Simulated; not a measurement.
# The complex V_O-H2 in SnO2 (P4_2/mnm) at charge 0, part 2 of 2

Aim: the structure, spin and electronic states of V_O-H2 in SnO2 (P4_2/mnm) with charge 0. The model is a cell of 72 host atoms with 1 O taken out and 2 H put in.

Plane-wave PAW DFT, r2SCAN; relaxation and single points of a defect supercell.

So far: The starting structure; Geometry, r2SCAN.

### Step 2. Geometry, r2SCAN (continued)

Level of this step: plane-wave PAW DFT, r2SCAN; relaxation of all atoms of a defect supercell; PAW set soft_1.

The steps of the relaxation:

```
step  energy less that of the first step (eV)  largest force component (eV/Å)
   1                                   0.0000                          9.7227
   2                                  -3.6515                          2.7874
   3                                  -4.2740                          1.7455
   4                                  -4.4565                          0.9335
   5                                  -4.6282                          0.7529
   6                                  -4.7943                          0.5069
   7                                  -4.8639                          0.3647
   8                                  -4.9432                          0.3942
   9                                  -5.0382                          0.5243
  10                                  -5.2283                          0.2982
  11                                  -5.3222                          0.0949
  12                                  -5.3226                          0.1411
  13                                  -5.3241                          0.0862
  14                                  -5.3232                          0.0796
  15                                  -5.3267                          0.0090
```

Relaxation step 14 was tried and not accepted.

The atoms that moved most (Å, from the sites as typed, ahead of the random displacement, the mean shift of all atoms taken out):

```
atom      dx      dy      dz  length
 H72   0.028  -0.229  -0.844   0.875
 H73  -0.191   0.393   0.566   0.715
 O33  -0.012   0.003   0.097   0.098
 O22  -0.003   0.012  -0.089   0.090
 O70   0.076  -0.022   0.022   0.082
 O12   0.022  -0.075  -0.014   0.080
Sn67   0.014   0.004   0.069   0.071
Sn25  -0.047   0.047   0.004   0.067
```

The largest force component ends at 0.0090 eV/Å, within the tolerance of 0.02 eV/Å. The energy fell by 5.33 eV, counted from the randomly displaced start.

The atoms nearest to the centre after the run:

```
atom  distance (Å)
 H72         0.876
 H73         0.879
Sn25         2.120
Sn61         2.122
Sn67         2.126
 O44         2.556
 O29         2.896
 O34         2.903
 O64         2.930
 O18         2.938
 O35         2.941
 O28         2.942
```

Neighbours of the added atoms: H72: Sn61 1.71, H73 1.72, Sn25 2.13 Å; H73: Sn67 1.71, H72 1.72, Sn25 2.13 Å.

### Step 3. Levels and charges at this geometry

Defect states can disperse in a cell of this size, so the energy is taken again at a 2×2×2 shifted mesh, on the relaxed structure. This run also reports how far each state near the gap is spread.

The sampling is now a 2×2×2 shifted mesh.

File q0.point/input.yaml:

```yaml
crystal:
  checkpoint: "../q0.relax.run"
  host: checkpoint
basis:
  ecutwfc: 500
  xc_grid: 2
hamiltonian:
  xc: r2scan
  pseudopotentials: { kind: paw, paw: { folder: soft_1 } }
kpoints:
  mp_grid: { grid: [2, 2, 2], shift: [0.5, 0.5, 0.5] }
scf:
  occupations: { method: fermi_dirac, width: 0.01 }
  max_iter: 60
output:
  forces: true
  eigenvalues: true
  charged_corrections:
    epsilon: [4.6, 4.6, 4.91]
    static_epsilon: [13.48, 13.48, 10.42]
    defect_position: [0.402971, 0.597029, 0.5]
  eigenstates: { localisation: true }
  populations: true
  band_densities: [{ bands: [v1, v1] }, { bands: [c1, c1] }]
  write_density: true
  write_potential: true
  volumetric_format: npy
checkpoint:
  read: "../q0.relax.run"
  write: "../q0.point.run"
  compress: false
  write_wavefunctions: false
  write_every: 100000
```

Command:

```
$ dft run input.yaml --threads 8 --pin off --max-ram 15073MiB --backend cpu --events-out ev --progress --plain --runs-dir out
```

Numbers of over 12 decimals in the logs are rounded to 6 here.

Output:

```text
[...]
crystal.checkpoint: the structure is that of <dir>, a `relax` run, at its step 15: its result, under r2scan at a charge of 0 e; 73 atoms read, 0 with a starting moment; crystal.structure_sha256 for this input is
[...]
Crystal: 73 atoms, lattice volume = 869.415 Å³
Basis set: ecut = 500 eV, 22119 PW (Γ), exchange–correlation on 144×144×144 points (8 copies of the dense FFT grid, shifted against one another)
Bands: 383, of which v1, the nominal top of the filled ones, is band 310 counted from 1 (309 counted from 0)
Symmetry: 1 space group operations
[...]
k-points: 4 of 8 (time reversal used)
[...]
Stability of the state it starts from, as read at its close in the unpolarized treatment: not read negative (Ritz values of 1 − χ₀K, real part plus size of imaginary part, from 1.0 to 1.1, by its mixing steps under no symmetry)
[...]
SCF iter   5: F=-171691.160952 eV  HF=-171691.160952 eV  |F-HF|=2.30e-8  |Δ(HF+E_count)|=   5.03e-8  Δρ=2.86e-6  dr2=5.47e-8  dr2_τ=6.73e-9  ethr=1.61e-11  ⟨swp⟩=15.5  Hψ=11406  notcnv=0
SCF 1 converged in 5 iterations: F = -171691.160952 eV  dr2 = 5.47e-8
[...]
SCF converged after 5 iterations
Free energy (F): -171691.160952 eV
[...]
Internal energy: -171691.160952 eV  (E = F + TS)
E sigma→0 (E₀):  -171691.160952 eV
Fermi energy:    10.687485 eV
[...]
--- Forces (eV/Å), atoms counted from 1 ---
  atom   1  Sn    -0.00018067     0.00030025    -0.00084753
  atom   2  Sn     0.00078326    -0.00024363    -0.00019330
  [... 15 atoms left out ...]
  atom  18  O     -0.00470874    -0.00132952    -0.00106749
  [... 6 atoms left out ...]
  atom  25  Sn    -0.01060838     0.01168977    -0.00111360
  [... 3 atoms left out ...]
  atom  29  O      0.00374543     0.00994011    -0.00473761
  [... 4 atoms left out ...]
  atom  34  O     -0.00985766    -0.00469719     0.00428005
  [... 9 atoms left out ...]
  atom  44  O      0.00579977    -0.00618051    -0.00015153
  [... 16 atoms left out ...]
  atom  61  Sn     0.00580956    -0.00198316     0.00219758
  [... 2 atoms left out ...]
  atom  64  O      0.00172538     0.00548932     0.00085357
  [... 2 atoms left out ...]
  atom  67  Sn     0.00199328    -0.00521774    -0.00001021
  [... 4 atoms left out ...]
  atom  72  H      0.01661345     0.00700425     0.00015257
  atom  73  H     -0.00809282    -0.01800124     0.00098399
  max |Σ_I F_I| component: 1.57e-3 eV/Å
--- Band table (eV) ---
[...]
[... further k-points left out ...]
--- Löwdin populations: 73 sites ---
  site symbol       q [e]
     0     Sn     12.1437
     1     Sn     12.1411
  [... 15 atoms left out ...]
    17      O      6.8673
  [... 6 atoms left out ...]
    24     Sn     12.1945
  [... 3 atoms left out ...]
    28      O      6.8537
  [... 4 atoms left out ...]
    33      O      6.8537
  [... 9 atoms left out ...]
    43      O      6.8548
  [... 16 atoms left out ...]
    60     Sn     12.3036
  [... 2 atoms left out ...]
    63      O      6.8673
  [... 2 atoms left out ...]
    66     Sn     12.3037
  [... 4 atoms left out ...]
    71      H      1.2514
    72      H      1.2513
  spilling = 0.005040 (of n_electrons = 620.000000)
--- Band densities, each state counted as filled ---
  window                                       electrons  max residual (eV)  cut levels
  bands: [v1, v1]                               2.000000             1.9e-9           0
  bands: [c1, c1]                               2.000000             2.0e-4           0
```

Wall time 85 s (8 threads of Arm Neoverse V2, shared host); peak memory 7.3 GiB.

The column dr2 measures how far the density is from self-consistency, as an energy; F and HF (Harris–Foulkes) agree once it is small.

Under r2SCAN at a 2×2×2 shifted mesh the largest force component on this structure is 0.02 eV/Å.

States next to the filling edge at the first k-point, on the run's own zero (eigenstates.tsv). The participation number counts the atoms that a state is spread over, of 73; bands count from 0.

```
spin  band  energy (eV)  occupation  participation  largest share on  share
both   304        8.292        2.00           33.4               O12   0.06
both   305        8.346        2.00           36.7                O3   0.05
both   306        8.364        2.00           33.9               O12   0.05
both   307        8.404        2.00           28.7               O33   0.06
both   308        8.705        2.00           45.0               O33   0.03
both   309        9.603        2.00            9.0               H72   0.21
both   310       11.900        0.00           68.6              Sn36   0.02
both   311       12.371        0.00           20.6              Sn25   0.15
both   312       13.407        0.00           64.2              Sn31   0.03
both   313       13.610        0.00           59.0              Sn36   0.03
both   314       13.738        0.00           60.4              Sn25   0.04
```

Under r2SCAN at the first k-point of a 2×2×2 shifted mesh, the highest filled state is spread over 9 of 73 atoms, and the lowest empty one, 2.30 eV above it, is spread over 69 of 73 atoms.

Valence electrons by atom (Löwdin), nearest atoms first, with the excess over far atoms of the same element, which can also hold differences between inequivalent host sites (the log counts sites from 0):

```
atom  distance from the centre (Å)  electrons  excess
 H72                          0.88      1.251       -
 H73                          0.88      1.251       -
Sn25                          2.12     12.195   0.053
Sn61                          2.12     12.304   0.162
Sn67                          2.13     12.304   0.162
 O44                          2.56      6.855  -0.009
 O29                          2.90      6.854  -0.010
 O34                          2.90      6.854  -0.010
```

Smooth density of the highest filled band in the ab plane at fractional z = 0.500, through the centre, with atoms of Sn and O within 0.45 Å of it.

Values in units of 1e-2 Å⁻³, 13 rows by 16 columns, each cell a mean:
```
0.0 0.1 0.0 0.0 0.0 0.0 0.0 0.0 0.0 0.0 0.0 0.0 0.0 0.0 0.0 0.0
0.0 0.2 0.0 0.0 0.0 0.0 0.0 0.0 0.0 0.0 0.0 0.0 0.0 0.0 0.0 0.0
0.0 0.0 0.0 0.1 0.1 0.0 0.0 0.0 0.0 0.0 0.0 0.0 0.0 0.0 0.0 0.0
0.0 0.0 0.0 0.1 0.1 0.1 0.1 0.1 0.0 0.0 0.0 0.0 0.0 0.0 0.0 0.0
0.0 0.0 0.0 0.0 0.1 0.3 0.5 0.3 0.1 0.0 0.0 0.0 0.0 0.0 0.1 0.0
0.0 0.0 0.0 0.0 0.1 0.4 0.5 0.3 0.1 0.0 0.0 0.0 0.0 0.0 0.2 0.0
0.0 0.0 0.0 0.0 0.0 0.1 0.1 0.1 0.0 0.1 0.0 0.0 0.0 0.0 0.0 0.0
0.0 0.0 0.0 0.0 0.0 0.0 0.0 0.0 0.1 4.3 0.6 0.0 0.0 0.0 0.0 0.0
0.0 0.0 0.0 0.0 0.0 0.0 0.0 0.0 0.0 0.3 0.1 0.0 0.0 0.0 0.0 0.0
0.0 0.0 0.0 0.0 0.1 0.0 0.0 0.0 0.0 0.0 0.0 0.0 0.0 0.0 0.0 0.0
0.0 0.0 0.0 0.0 0.0 0.0 0.0 0.0 0.0 0.0 0.0 0.0 0.0 0.0 0.0 0.0
0.0 0.0 0.0 0.0 0.0 0.0 0.2 0.0 0.0 0.0 0.0 0.0 0.0 0.0 0.2 0.0
0.0 0.0 0.0 0.0 0.0 0.0 0.0 0.0 0.0 0.0 0.0 0.0 0.0 0.0 0.0 0.0
```
Columns run along a (9.5 Å), rows up along b (9.5 Å). Atoms in or near the plane, at fractional coordinates: Sn at (0.25, 0.25), O at (0.10, 0.40), O at (0.40, 0.09), Sn at (0.25, 0.75), O at (0.09, 0.90), Sn at (0.75, 0.25), O at (0.59, 0.41), O at (0.90, 0.10), Sn at (0.75, 0.75), O at (0.60, 0.90), O at (0.91, 0.60).

Smooth density of the lowest empty band in the ab plane at fractional z = 0.500, through the centre, with atoms of Sn and O within 0.45 Å of it.

Ten even steps from '_' (-0.48 × 1e-2 Å⁻³) to '@' (3.19 × 1e-2 Å⁻³), each cell a mean:
```
....::::......................::::....................
..--%%**::..................::##@@==..................
..==##==....::::::..........::**##==....::::..........
....::....::::----::............::::..::::::::::......
........::::::::----::..............::::::::--::......
......::--::____--==--::..........::::..__..::::::....
......::--::....--++--::..........::::..__..::::......
........::--====++++--::..........::::::::::::........
........::::--======--::............::::::::..::==--..
............::::::::::::......................--%%##::
......................::::::::................--++==..
........................::::..........................
....::::................::....::::::..................
..==@@**::..................::**%%==..................
..==@@**::....::::..........::**##--..::::::::........
....--::..::::::::::..........::::..::------::::......
........::::::::::::::............::--::::::--::......
......::::::____::--::..........::----..__..--::......
......::::::....::::............::----..__..--::......
........::--::::::::..............::--------::........
........::::::::::..::==--..........::::::::..::++==..
..................::**@@++....................==@@%%::
....................--==::....................::++==..
......................................................
```
Columns run along a (9.5 Å), rows up along b (9.5 Å). Atoms in or near the plane, at fractional coordinates: Sn at (0.25, 0.25), O at (0.10, 0.40), O at (0.40, 0.09), Sn at (0.25, 0.75), O at (0.09, 0.90), Sn at (0.75, 0.25), O at (0.59, 0.41), O at (0.90, 0.10), Sn at (0.75, 0.75), O at (0.60, 0.90), O at (0.91, 0.60).

Electrostatic potential energy in the ab plane at fractional z = 0.500, through the centre, with atoms of Sn and O within 0.45 Å of it. With pseudopotentials it is smooth inside the atoms' cores, unlike the true potential.

Ten even steps from '_' (-28 eV) to '@' (16 eV), each cell a mean:
```
%%##==++@@@@@@@@@@@@@@@@%%%%%%**++##@@@@@@@@@@@@@@@@%%
%%::____==@@@@@@@@@@@@@@@@@@**____..%%@@@@@@@@@@@@@@@@
%%::____==%%####%%%%@@@@@@@@++______##%%%%%%%%@@@@@@@@
@@##====**==::--++##%%@@@@@@%%==::==##==--==**%%@@@@@@
@@@@@@%%==::++++::++%%@@@@@@@@@@%%##--::++--::**%%@@@@
@@@@@@##::++@@@@==--##@@@@@@@@@@%%**::##@@%%::++%%@@@@
@@@@@@##----####::==%%@@@@@@@@@@%%**::++@@##::**%%@@@@
@@@@@@%%**--::::--##%%@@@@@@@@@@@@%%==::::::==####%%@@
@@@@@@@@%%##****##%%@@@@@@@@@@@@@@%%%%******##--__..##
@@@@@@@@@@@@%%%%@@@@@@@@@@@@@@@@@@@@@@@@%%@@##..____==
%%@@@@@@@@@@@@@@@@@@@@@@@@%%@@@@@@@@@@@@@@@@@@==....**
%%%%@@@@@@@@@@@@@@@@@@@@%%%%%%@@@@@@@@@@@@@@@@@@%%%%%%
%%##++++%%@@@@@@@@@@@@@@%%%%%%++==##@@@@@@@@@@@@@@@@%%
%%--____==@@@@@@@@@@@@@@@@@@++____..%%@@@@@@@@@@@@@@@@
%%--____--%%%%%%%%@@@@@@@@@@++____..##%%%%%%%%@@@@@@@@
@@##==--****==--++##%%@@@@@@@@++==****==--==**%%@@@@@@
@@@@@@%%++::====::++%%@@@@@@@@@@%%##::--++--::##%%@@@@
@@@@@@%%--==@@@@++--##@@@@@@@@@@%%++::%%@@%%::**%%@@@@
@@@@@@%%----%%%%----##@@@@@@@@@@%%**::**%%++::**%%@@@@
@@@@@@%%**::::::::**##%%@@@@@@@@@@##==::::::++####%%@@
@@@@@@@@%%##****##++....==@@@@@@@@%%%%##**####::__::##
@@@@@@@@@@@@%%%%@@--____..%%@@@@@@@@@@@@@@@@##______++
%%@@@@@@@@@@@@@@@@**....==%%%%@@@@@@@@@@@@@@@@==..::##
%%%%@@@@@@@@@@@@@@@@%%%%%%%%%%%%@@@@@@@@@@@@@@@@%%%%%%
```
Columns run along a (9.5 Å; values clipped at the 3rd and 97th percentile), rows up along b (9.5 Å). Atoms in or near the plane, at fractional coordinates: Sn at (0.25, 0.25), O at (0.10, 0.40), O at (0.40, 0.09), Sn at (0.25, 0.75), O at (0.09, 0.90), Sn at (0.75, 0.25), O at (0.59, 0.41), O at (0.90, 0.10), Sn at (0.75, 0.75), O at (0.60, 0.90), O at (0.91, 0.60).

From the caveats of place-levels on the r2SCAN run of this state at a 2×2×2 shifted mesh, each cut to its opening words:

- charge 0: its displacements don't fall off away from the defect: farther atoms stand 0.021 Å off the host's places

### Step 4. Summary of results

```json
{
  "charge": "0",
  "total moment": "none, the run has no spin polarisation",
  "energy gained in the first finished relaxation of this state as set up": "5.33 eV, from the start as set up",
  "largest displacement from the places given at the start": "0.88 Å",
  "atoms nearest to the centre": "H 0.88, H 0.88, Sn 2.12, Sn 2.12, Sn 2.13, O 2.56 Å",
  "highest filled state at the first k-point": "spread over 9 of 73 atoms",
  "lowest empty state at the first k-point": "2.30 eV above it, spread over 69 of 73 atoms"
}
```

What this shows: At charge 0 the cell relaxes by 5.33 eV from its start (a figure that depends in part on that start) in its first finished relaxation; after the last one (r2SCAN) atoms stand up to 0.88 Å from the places given at the start; at the first k-point the highest filled state is spread over 9 of 73 atoms and the lowest empty one lies 2.30 eV above it. place-levels (r2SCAN) holds charge 0 at 0 μB (lowest) and 2 μB (1.49 eV over the lowest), and puts (+1/0) at 1.31 eV above the valence top, with a gap of 1.80 eV. The energy fell by 5.327 eV from the randomly displaced start; against the sites as typed, H72 ends farthest off, by 0.88 Å, once the mean shift is taken out. Keep in mind: r2SCAN makes the gap too small and tends to spread out bound carriers; spin–orbit coupling, which can matter with heavy atoms, is left out.

[Logs are printed without paths, hosts, clocks, repeated set-up lines and the standing remarks that a program may print on its own settings, such as how far it seeks lower states.]

[Hosts, paths, dates, database ids (printed as entryN), source tags and the programs' standing remarks are cut or masked in the printed files.]

[A defect's name tells the site on which it was built; relaxed atoms can leave that site.]

[For some hosts the program warned that the k-mesh of the response run may be too coarse for force constants and the static dielectric constant; such warnings are not shown here.]
